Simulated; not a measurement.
# Charge state 0 of Zn_Na in NaYS2 (R-3m), part 2 of 2

One charge state (0) of a substitutional impurity in NaYS2 (R-3m), run in a cell of 24 host atoms with 1 Na taken out and 1 Zn put in.

Plane-wave PAW DFT, LDA; relaxation and single points of a defect supercell.

So far: The structure; Geometry, LDA.

## 3. Levels and charges at this geometry

Level of this step: plane-wave PAW DFT, LDA; single point of a neutral defect supercell on the structure relaxed with LDA.

The relaxed structure is kept and the sampling changed to a 2×2×2 shifted mesh. This run also reports how far each state near the gap is spread, and the spin density at the nuclei.

The sampling is now a 2×2×2 shifted mesh.

q0_M1.point/input.yaml

```yaml
crystal:
  checkpoint: "../q0_M1.relax.run"
  host: checkpoint
basis:
  ecutwfc: 420
  xc_grid: 2
hamiltonian:
  xc: lda
kpoints:
  mp_grid: { grid: [2, 2, 2], shift: [0.5, 0.5, 0.5] }
magnetization:
  spin_polarized: true
  initial_magnetization: 1
  spin_locking: { lock_magnetization: hard }
scf:
  occupations: { method: fermi_dirac, width: 0.01 }
  max_iter: 100
output:
  forces: true
  eigenvalues: true
  charged_corrections:
    epsilon: [5.85, 5.85, 4.44]
    static_epsilon: [15.32, 15.32, 9.12]
    defect_position: [0.5, 0.666667, 0.0]
  eigenstates: { localisation: true }
  populations: true
  efg: {}
  band_densities: [{ bands: [v1, v1] }, { bands: [c1, c1] }]
  write_density: true
  write_potential: true
  volumetric_format: npy
checkpoint:
  write: "../q0_M1.point.run"
  compress: false
  write_wavefunctions: false
  write_every: 100000
```

Launch:

```sh
> dft run input.yaml --threads 8 --pin off --max-ram 13189MiB --backend cpu --events-out ev --progress --plain --runs-dir out
```

Numbers of over 12 decimals in the logs are rounded to 6 here.

Log:

```text
[...]
crystal.checkpoint: the structure is that of <dir>, a `relax` run, at its step 5: its result, under lda at a charge of 0 e; 24 atoms read, 1 with a starting moment; this run starts in the magnetic order that was found there; [...]
Y: output.efg is read without spin–orbit coupling, which moves field gradients at and beside such atoms by some per cent and up to a factor of two; PAW files take it under magnetization.noncollinear and magnetization.spin_orbit
[...]
Crystal: 24 atoms, lattice volume = 509.271 Å³
Basis set: ecut = 420 eV, 9969 PW (Γ), exchange–correlation on 108×160×96 points (8 copies of the dense FFT grid, shifted against one another)
Bands: 122, of which v1, the nominal top of the filled ones, is band 98 counted from 1 (97 counted from 0)
Symmetry: 1 space group operations
[...]
k-points: 4 of 8 (time reversal used)
[...]
Starting moments: Σ|m| = 1 μB on 1 of 24 sites
[...]
SCF iter   1: F=—  HF=-43534.678938 eV  |F-HF|=—  |Δ(HF+E_count)|=         —  Δρ=2.86e-2 (↑2.86e-2 ↓2.48e-2)  dr2=1.86e1  dr2_m=1.78e0  M=1.000 μB ∫|m|=1.001 μB  β_m=0.30  ethr=3.10e-3  ⟨swp⟩=6.0  Hψ=4038  notcnv=0  defer=2
[...]
spin=Collinear: Kerker preconditioning applied to the charge; magnetization (m = ρ↑ − ρ↓) channel mixes plain (no charge-response kernel on spin).
SCF iter   2: F=—  HF=-43532.775342 eV  |F-HF|=—  |Δ(HF+E_count)|=    1.90e0  Δρ=1.94e-2 (↑1.91e-2 ↓1.94e-2)  dr2=1.12e1  dr2_m=9.27e-1  M=1.000 μB ∫|m|=1.002 μB  β_m=0.65  ethr=3.10e-3  ⟨swp⟩=1.8  Hψ=1156  notcnv=0  defer=70
[...]
SCF iter  14: F=-43530.133311 eV  HF=-43530.133311 eV  |F-HF|=5.84e-8  |Δ(HF+E_count)|=   9.15e-8  Δρ=1.04e-6 (↑9.05e-7 ↓1.04e-6)  dr2=5.59e-8  dr2_m=1.61e-10  M=1.000 μB ∫|m|=1.033 μB  ethr=5.13e-11  ⟨swp⟩=16.6  Hψ=7129  notcnv=0
SCF 1 converged in 14 iterations: F = -43530.133311 eV  dr2 = 5.59e-8
[...]
SCF converged after 14 iterations
[...]
Magnetization: 1.0000 μB (98.0000 up, 97.0000 down)
Absolute magnetization: 1.0160 μB (∫|ρ↑−ρ↓|, with the PAW one-centre terms)
[...]
Per-site moments (μB) at R_I (Å): [(0.000935433, 1.174583), (0.015221, 1.109078), (0.00484256, 1.103488), [... 21 left out ...]
Free energy (F): -43530.133311 eV
[...]
Internal energy: -43530.133293 eV  (E = F + TS)
E sigma→0 (E₀):  -43530.133302 eV
Entropy (-TS):   -0.000018 eV (-0.001 meV/atom)
Fermi energy:    8.252576 (↑ 8.488671, ↓ 7.031567) eV
[...]
--- Forces (eV/Å), atoms counted from 1 ---
  atom   1  Na    -0.01901510    -0.00916765    -0.00417153
  atom   2  Y      0.01563831    -0.03132566     0.04175745
  [... 2 atoms left out ...]
  atom   5  Na     0.01757366     0.00932929     0.00404470
  [... 1 atom left out ...]
  atom   7  S      0.04111071     0.09371996     0.09097438
  [... 3 atoms left out ...]
  atom  11  S     -0.00926893     0.08450056     0.02192573
  atom  12  S     -0.19801194    -0.15470293    -0.04655243
  atom  13  Na    -0.00662473    -0.00201092    -0.00521913
  [... 5 atoms left out ...]
  atom  19  S      0.20021729     0.15739686     0.05025872
  atom  20  S      0.00738733    -0.08032730    -0.02389294
  atom  21  Zn     0.00164996    -0.00073089     0.00201115
  [... 2 atoms left out ...]
  atom  24  S     -0.03759074    -0.08612603    -0.09017314
  max |Σ_I F_I| component: 1.42e-6 eV/Å
--- PAW observables at the nuclei: V_zz in 10²¹ V/m², potentials from the cell's mean, atoms counted from 1 ---
  atom   1  Na V_zz =    -0.081946   η = 0.9616   by run symmetry: allowed
            electrostatic potential = -979.287469 V   contact ρ = 5836.789786 e/Å³   contact ρ_s (e/Å³): all electrons +0.008849, valence +0.008568
  [... 6 lines on atoms farther from the defect left out ...]
  atom   5  Na V_zz =    -0.079831   η = 0.9366   by run symmetry: allowed
[...]
atom   7  S  V_zz =    +3.316116   η = 0.1092   by run symmetry: allowed
[...]
atom  11  S  V_zz =    +2.878060   η = 0.2993   by run symmetry: allowed
[...]
atom  12  S  V_zz =    +3.989678   η = 0.1152   by run symmetry: allowed
[...]
atom  13  Na V_zz =    +0.083784   η = 0.7238   by run symmetry: allowed
[...]
atom  19  S  V_zz =    +3.994039   η = 0.1124   by run symmetry: allowed
[...]
atom  20  S  V_zz =    +2.970365   η = 0.2801   by run symmetry: allowed
[...]
atom  21  Zn V_zz =    -0.747146   η = 0.6283   by run symmetry: allowed
[...]
atom  24  S  V_zz =    +3.439099   η = 0.1022   by run symmetry: allowed
[...]
--- Band table (eV; the first three rows and the last of 8) ---
[...]
[... further k-points left out ...]
--- Löwdin populations: 24 sites ---
  site symbol       q [e]    m [muB]
     0     Na      8.3477     0.0011
     1      Y     10.4007     0.0377
  [... 2 atoms left out ...]
     4     Na      8.3476     0.0011
  [... 1 atom left out ...]
     6      S      6.5842     0.0121
  [... 3 atoms left out ...]
    10      S      6.5833     0.0148
    11      S      6.5822     0.0155
    12     Na      8.3506     0.0009
  [... 5 atoms left out ...]
    18      S      6.5814     0.0157
    19      S      6.5851     0.0152
    20     Zn     11.0437     0.3881
  [... 2 atoms left out ...]
    23      S      6.5862     0.0127
  spilling = 0.003884 (of n_electrons = 195.000000)
--- Band densities, each state counted as filled ---
  window                                       electrons  max residual (eV)  cut levels
  bands: [v1, v1]                    1.000000 + 1.000000             2.3e-4           0
  bands: [c1, c1]                    1.000000 + 1.000000             2.5e-4           0
```

It took 18 s on 8 threads of Arm Neoverse V2, shared host; peak memory 2.4 GiB; 2.1 min of CPU time.

Under LDA at a 2×2×2 shifted mesh the largest force component on this structure is 0.20 eV/Å, so it isn't at rest in these settings.

States next to the filling edge at the first k-point, on the run's own zero (eigenstates.tsv). The participation number counts the atoms that a state is spread over, of 24; bands count from 0.

```csv
spin,band,energy (eV),occupation,participation,largest share on,share
down,91,5.354,1.00,13.1,S11,0.11
down,92,5.494,1.00,15.4,S11,0.09
down,93,5.555,1.00,15.3,S12,0.10
down,94,5.652,1.00,14.5,S23,0.10
down,95,5.865,1.00,14.4,S4,0.10
down,96,5.961,1.00,14.8,S11,0.09
down,97,8.246,0.00,8.0,Zn21,0.29
down,98,8.789,0.00,16.2,Y22,0.09
down,99,9.023,0.00,16.1,Y18,0.09
down,100,9.226,0.00,15.7,Y14,0.12
down,101,9.278,0.00,14.1,Y2,0.13
up,92,5.473,1.00,15.5,S15,0.09
up,93,5.531,1.00,15.5,S12,0.09
up,94,5.631,1.00,14.5,S23,0.10
up,95,5.845,1.00,14.2,S4,0.10
up,96,5.943,1.00,14.8,S11,0.09
up,97,8.095,1.00,7.6,Zn21,0.30
up,98,8.752,0.00,16.2,Y22,0.09
up,99,8.980,0.00,16.0,Y18,0.09
up,100,9.182,0.00,16.2,Y14,0.11
up,101,9.246,0.00,13.5,Y2,0.14
up,102,9.435,0.00,10.9,Y10,0.18
```

Valence electrons by atom (Löwdin), nearest atoms first, with the excess over far atoms of the same element, which can also hold differences between inequivalent host sites (the log counts sites from 0):

```csv
atom,distance from the centre (Å),electrons,excess
Zn21,0.02,11.044,-
S19,2.69,6.581,0.008
S12,2.70,6.582,0.009
S7,2.74,6.584,0.011
S24,2.75,6.586,0.013
S11,2.76,6.583,0.010
S20,2.77,6.585,0.012
Na1,3.84,8.348,-
```

The largest moments in the atoms' spheres: Zn21 0.21, Y22 0.04, Y6 0.04, Y18 0.03, Y10 0.03, S19 0.02 μB.

Isotropic hyperfine couplings from the contact spin densities (Fermi contact term with core polarisation, no dipolar part), the largest:

```csv
atom,isotope,distance from the centre (Å),contact spin density (e/Å³),A (MHz)
Zn21,67Zn,0.02,25.9,1077.3
S19,33S,2.69,0.443,22.5
S12,33S,2.70,0.438,22.3
S24,33S,2.75,0.424,21.6
S7,33S,2.74,0.415,21.1
S20,33S,2.77,0.348,17.7
S11,33S,2.76,0.341,17.3
Na9,23Na,3.89,0.0182,3.2
Y18,89Y,3.90,-0.0879,2.9
Y10,89Y,3.91,-0.0868,2.8
```

Spin density in the ab plane at fractional z = 0.000, through the centre, with atoms of Na and Zn within 0.45 Å of it.

Ten even steps from '0' (-6.17 × 1e-2 e/Å³) to '9' (3.92 × 1e-2 e/Å³), each cell a mean:
```
6666666666666666666666
6666666666666666666666
6666666666666666666666
6666666666666666666666
6666666777766666666666
6666667899987666666666
6666667899889866666666
6666666798106986666666
6666666689724997666666
6666666667999997666666
6666666666788887666666
6666666666666666666666
6666666666666666666666
6666666666666666666666
6666666666666666666666
6666666666666666666666
6666666666666666666666
6666666666666666666666
6666666666666666666666
6666666666666666666666
6666666666666666666666
6666666666666666666666
6666666666666666666666
6666666666666666666666
```
Columns run along a (7.8 Å), rows up along b (11.7 Å). Atoms in or near the plane, at fractional coordinates: Na at (0.01, 0.00), Na at (0.99, 0.34), Na at (0.00, 0.67), Na at (0.50, 0.00), Na at (0.50, 0.33), Zn at (0.50, 0.67).

Valence density in the ab plane at fractional z = 0.000, through the centre, with atoms of Na and Zn within 0.45 Å of it. It is the smooth field of the valence electrons, not physical close to the nuclei.

Ten steps, logarithmic in the rise over the least value, from '_' (0 e/Å³) to '@' (25 e/Å³), each cell a mean:
```
%%##==____________::**%%##--____________::**
--==::______________..--==::______________..
____________________________________________
____________________________________________
____________________________________________
________________........____________________
==..____________::==++==::____________..==**
%%**::__________..++@@@@**::__________..++%%
%%##==____________::**@@##--..__________::**
::--::______________..----::..______________
________________________....________________
____________________________________________
____________________________________________
________________________________________....
==..____________..==**++..____________..++**
%%**::____________++%%%%**..__________..++%%
%%##--____________::**%%##--____________::**
::--..______________..::--..________________
____________________________________________
____________________________________________
____________________________________________
____________________________________________
==..____________..==++==..____________..--++
%%**::__________..++%%%%**..__________..++%%
```
Columns run along a (7.8 Å), rows up along b (11.7 Å). Atoms in or near the plane, at fractional coordinates: Na at (0.01, 0.00), Na at (0.99, 0.34), Na at (0.00, 0.67), Na at (0.50, 0.00), Na at (0.50, 0.33), Zn at (0.50, 0.67).

Electrostatic potential energy in the ab plane at fractional z = 0.000, through the centre, with atoms of Na and Zn within 0.45 Å of it. With pseudopotentials it is smooth inside the atoms' cores, unlike the true potential.

Ten even steps from '0' (-49 eV) to '9' (11 eV), each cell a mean:
```
0158999997301699999983
6678999999876799999998
9999999999999999999999
9999999999999999999999
9999999999999999999999
9999999988899999999988
6899999974347999999864
0389999974213699999840
0169999996322489999983
7689999999865689999998
9999999999999999999999
9999999999999999999999
9999999999999999999999
9999999998899999999988
5899999985358999999853
0389999984003899999840
1279999998411699999984
7789999999877899999998
9999999999999999999999
9999999999999999999999
9999999999999999999999
9999999999999999999999
6899999986468999999864
0389999984003899999850
```
Columns run along a (7.8 Å; values clipped at the 3rd and 97th percentile), rows up along b (11.7 Å). Atoms in or near the plane, at fractional coordinates: Na at (0.01, 0.00), Na at (0.99, 0.34), Na at (0.00, 0.67), Na at (0.50, 0.00), Na at (0.50, 0.33), Zn at (0.50, 0.67).

## 4. A series in potentials

q0_M1.s0/input.yaml

```yaml
crystal:
  checkpoint: "../q0_M1.relax.run"
  host: checkpoint
basis:
  ecutwfc: 420
  xc_grid: 2
hamiltonian:
  xc: lda
  pseudopotentials: { kind: paw, source: dft }
kpoints:
  mp_grid: { grid: [2, 2, 2], shift: [0.5, 0.5, 0.5] }
magnetization:
  spin_polarized: true
  initial_magnetization: 1
  spin_locking: { lock_magnetization: hard }
scf:
  occupations: { method: fermi_dirac, width: 0.01 }
  max_iter: 100
output:
  forces: true
  eigenvalues: true
  charged_corrections:
    epsilon: [5.85, 5.85, 4.44]
    static_epsilon: [15.32, 15.32, 9.12]
    defect_position: [0.5, 0.666667, 0.0]
checkpoint:
  write: "../q0_M1.s0.run"
  compress: false
  write_wavefunctions: false
  write_every: 100000
```

Single points on the same structure, on Arm Neoverse V2, shared host:

```csv
setting,threads,largest force (eV/Å),SCF cycles,time,peak memory (GiB)
hard PAW,8,0.201,20,22 s,2.5
hard PAW,8,0.200,21,36 s,4.0
hard PAW,8,0.200,21,59 s,6.0
norm-conserving,8,0.204,13,19 s,3.5
norm-conserving,8,0.200,13,36 s,6.0
norm-conserving,8,0.200,13,61 s,9.0
```

From the caveats of place-levels on the LDA run of this state at a 2×2×2 shifted mesh, each cut to its opening words:

- charge 0 (1 μB): its alignment with the host at atomic sites is doubtful: the mean over the far sites moves by +0.0538 eV from their farther parts to their nearer, more than [...]
- charge 0 (1 μB): its sublattices stand up to 0.0197 Å off the host's, which by the two runs' forces adds about -0.01 eV to its energy against the host's, and moves the band [...]
- charge 0 (1 μB): its displacements don't fall off away from the defect: farther atoms stand 0.031 Å off the host's places
- charge 0 (1 μB): it set out from the moments of a save, which an earlier run chose
- charge 0 (1 μB): its moments are held at its close (magnetization.spin_locking), by a field of 0.158 eV a Bohr magneton, and its energy and levels are of the state that this [...]

## 5. Outcome

```yaml
charge: 0
total_moment: 1.00 μB, locked in the input
energy_gained_in_the_first_finished_relaxation_of_this_state_as_set_up: 0.27 eV, from the randomly displaced start
largest_displacement_from_the_ideal_sites: 0.17 Å
neighbours_of_zn21: S 2.70, S 2.70, S 2.73, S 2.75, S 2.75, S 2.78 Å
move_of_zn21_off_its_site: 0.01 Å
states_at_the_filling_edge: highest filled above lowest empty
```

**Reading.** At charge 0 the cell relaxes by 0.27 eV from its start (a figure that depends in part on that start) in its first finished relaxation; after the last one (LDA) atoms stand up to 0.17 Å from the ideal sites. place-levels (LDA) holds charge 0 at 1 μB, and puts (+1/0) at 1.99 eV above the valence top, with a gap of 1.99 eV. The energy fell by 0.272 eV from the randomly displaced start; against the sites as typed, S19 ends farthest off, by 0.17 Å, once the mean shift is taken out. Under LDA at a 2×2×2 shifted mesh, the highest filled level lies above the lowest empty one, over k-points or spin channels, under a smearing of 0.01 eV. Keep in mind: the images are only 6.8 Å apart; LDA makes the gap too small and tends to spread out bound carriers; force components of up to 0.20 eV/Å remain in a run at the final settings.

[Logs are printed without paths, hosts, clocks, repeated set-up lines and the standing remarks that a program may print on its own settings, such as how far it seeks lower states.]

[Hosts, paths, dates, database ids (printed as entryN), source tags and the programs' standing remarks are cut or masked in the printed files.]

[A defect's name tells the site on which it was built; relaxed atoms can leave that site.]

[For some hosts the program warned that the k-mesh of the response run may be too coarse for force constants and the static dielectric constant; such warnings are not shown here.]
